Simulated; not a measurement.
# Predicting a coupling of Fe2Si from a short series in isotropic strain

One exchange coupling of Fe2Si was computed for several values of isotropic strain. Fit a simple law to all rows but one, and predict the row left out.

Calculated with an electronic-structure code; PBEsol; plane-wave spin-polarised DFT, collinear, default PAW files, exchange couplings from one run's states.

In doubt: couplings from runs with rigid moments are approximate, which bears on exchange couplings and what follows from them.

## (1) Starting point

It takes space group P-3m1 (No. 164, trigonal). The conventional cell has a = 4.052 Å, b = 4.052 Å, c = 5.085 Å, α = 90.00°, β = 90.00°, γ = 120.00°. Nearest to Fe lie 8 Fe at 2.54 to 2.59 Å and 6 Si at 2.74 Å. Fe has 8 Fe at 2.54 to 2.74 Å and 6 Si at 2.59 Å nearest. Fe has 5 Si at 2.36 to 2.54 Å and 6 Fe at 2.59 to 2.74 Å nearest. Si has 11 Fe at 2.36 to 2.74 Å nearest. Farther neighbours are not listed.

## (2) The reference run

Input file input.yaml:

```yaml
crystal:
  lattice:
    - [4.052, 0.0, 0.0]
    - [-2.026, 3.5091349361, 0.0]
    - [0.0, 0.0, 5.085]
  atoms:
    - { symbol: Fe, position: [0.0, 0.0, 0.0], spin: 2.6 }
    - { symbol: Fe, position: [0.0, 0.0, 0.5], spin: 1.8 }
    - { symbol: Fe, position: [0.3333333333, 0.6666666667, 0.78], spin: 1.4 }
    - { symbol: Fe, position: [0.6666666667, 0.3333333333, 0.22], spin: 1.4 }
    - { symbol: Si, position: [0.3333333333, 0.6666666667, 0.28] }
    - { symbol: Si, position: [0.6666666667, 0.3333333333, 0.72] }
magnetization:
  spin_polarized: true
kpoints:
  mp_grid: { grid: [10, 10, 8] }
  band_path:
    path:
      - [0.0, 0.0, 0.0]
      - [0.5, 0.0, 0.0]
      - [0.3333333333, 0.3333333333, 0.0]
      - [0.0, 0.0, 0.0]
      - [0.0, 0.0, 0.5]
      - [0.5, 0.0, 0.5]
      - [0.3333333333, 0.3333333333, 0.5]
    npoints: 11
hamiltonian:
  xc: pbesol
scf:
  occupations: { method: fermi_dirac, width: 0.05 }
  lower_state_search: "off"
output:
  write_bands: true
  eigenstates:
    nscf_kmesh: { grid: [10, 10, 8] }
    top_band: c72
    exchange_couplings: { magnetic: [{ species: Fe }], moments: rigid }
checkpoint:
  read: ground.run
```

Run with:

```bash
$ dft run input.yaml --threads 4 --pin off --max-ram 8192MiB --backend cpu --events-out ev --progress --plain --runs-dir out
```

Numbers of over 12 decimals in the logs are rounded to 6 here.

Output:

```text
[...]
k-point 0 ↑: bands = [... 32 lower, 14.5499, 14.7108, 14.7108, 15.2115, 15.4670, 15.4670, 16.1313, 18.1896, ... 8 higher]
  k-point 1 ↑: bands = [... 32 lower, 14.4729, 14.7412, 14.7412, 15.1236, 15.4453, 15.4453, 16.4048, 18.1050, ... 8 higher]
  k-point 2 ↑: bands = [... 32 lower, 14.4794, 14.8068, 14.8068, 14.8800, 15.3879, 15.3879, 17.0955, 17.9786, ... 8 higher]
  k-point 93 ↓: bands = [... 32 lower, 15.9365, 16.1031, 16.4548, 16.5358, 16.5842, 16.5883, 16.7709, 17.0392, ... 8 higher]
[key lines of the parts left out:]
SCF converged after 3 iterations
Magnetization: 6.9264 μB (39.4632 up, 32.5368 down)
Free energy (F): -19040.117621 eV
Fermi energy:    15.975744 eV
```

It took 26 s on 4 threads of Intel Xeon Platinum 8559C (Emerald Rapids), shared host; peak memory 1.1 GiB.

The state is ferromagnetic, the couplings are taken by the formula for rigid moments, and E = −Σ J_ij e_i·e_j over ordered pairs of unit vectors. The series follows the Fe–Fe pairs at 2.54 Å that are the strongest in this run. The other runs scale the cell and the atoms with it by 1 + ε, without relaxing, and converge the same order anew.

## (3) The series

| strain ε (%) | J (meV) | mean-field temperature (K) | largest moment (μB) | cheapest rotation on the mesh | gap |
| --- | --- | --- | --- | --- | --- |
| -4 | 25.73 | 670 | 2.42 | not negative | none |
| -2 | 28.94 | 822 | 2.49 | not negative | none |
| -1 | ? | ? | ? | ? | ? |
| 0 | 30.32 | 839 | 2.56 | not negative | none |
| +1 | 32.15 | 893 | 2.61 | not negative | none |
| +2 | 32.92 | 937 | 2.65 | not negative | none |
| +4 | 36.92 | 1038 | 2.74 | not negative | none |

The cheapest rotation is the lowest energy of a small turn of the moments; a negative one marks a state that is not the lowest by its couplings. Wanted: J at strain ε = -1 %.

## (4) The fit

J is a net of several terms, and no law is assured; as a first guess try a power of the distance, |J| ∝ d^(−n), a straight line of ln|J| against ln(1 + ε): ln|J| = a + b ln(1 + ε), with n = −b.

| x = ln(1 + ε) | y = ln\|J\| | x − x̄ | y − ȳ | fit |
| --- | --- | --- | --- | --- |
| -0.04082 | 3.248 | -0.0421 | -0.185 | 3.254 |
| -0.02020 | 3.365 | -0.0215 | -0.0678 | 3.341 |
| 0 | 3.412 | -0.00132 | -0.0212 | 3.427 |
| 0.009950 | 3.470 | 0.00863 | 0.0374 | 3.470 |
| 0.01980 | 3.494 | 0.0185 | 0.0611 | 3.512 |
| 0.03922 | 3.609 | 0.0379 | 0.176 | 3.594 |

With x̄ = 0.001325 and ȳ = 3.433, least squares gives b = Σ(x − x̄)(y − ȳ)/Σ(x − x̄)² = 4.253 and a = ȳ − b x̄ = 3.427. At x = -0.01005 the line gives y = 3.385, so J = 29.5 meV.

## (5) What came out

- J predicted by the fit: 29.5 meV
- J of the withheld run: 29.0 meV
- mean-field temperature of the withheld run: 826 K
- largest moment of the withheld run: 2.52 μB
- its cheapest rotation and gap: not negative, none

**Reading.** The fit predicts 29.5 meV, and the withheld run gave 29.0 meV: a miss of 1.7 %. The line holds the rows used within 3 % of J. The mean exponent is n = -4.3; between neighbouring rows it runs from -5.9 to -2.3. This coupling grows as the lattice expands, against what falling overlap alone would give. At constrained moments the reference run gives 34.6 meV for these pairs.

Caveats: Computed site moments are counted inside spheres whose size follows the cell. Couplings at rigid moments can miss size and sign. Atoms were strained with the cell and not relaxed. Temperatures are mean-field values for classical spins, which lie above the model's own transition. Against total energies, these couplings put the other orders at 35 meV («antiferro q=(0,0,1/2) +−+−−++−», self-consistent 32) and 106 meV («antiferro q=(0,1/2,0) +−−+−++−», self-consistent 88) a magnetic atom above «ferro ++++» (free energies at a smearing of 0.05 eV; pairs out to 7.4 Å, the last 1 Å of which moves the sums by up to 13 meV; q in fractions of the reciprocal vectors of the smallest cell). The cell is a database entry; whether it is the phase that this substance takes at low temperature was not checked, so the results belong to this structure alone. The program's own search for lower states was off in the run that this rests on.

[Logs and program files are shortened in this print: banners, set-up blocks, solver, clock and traceback lines can be left out without a mark of their own.]

[Logs are printed without paths, hosts, clocks, repeated set-up lines and the standing remarks that a program may print on its own settings, such as how far it seeks lower states.]

[Hosts, paths, dates, database ids (printed as entryN), source tags and the programs' standing remarks are cut or masked in the printed files.]

[Where a cell is said to come from a database of computed structures, the database is the Materials Project.]
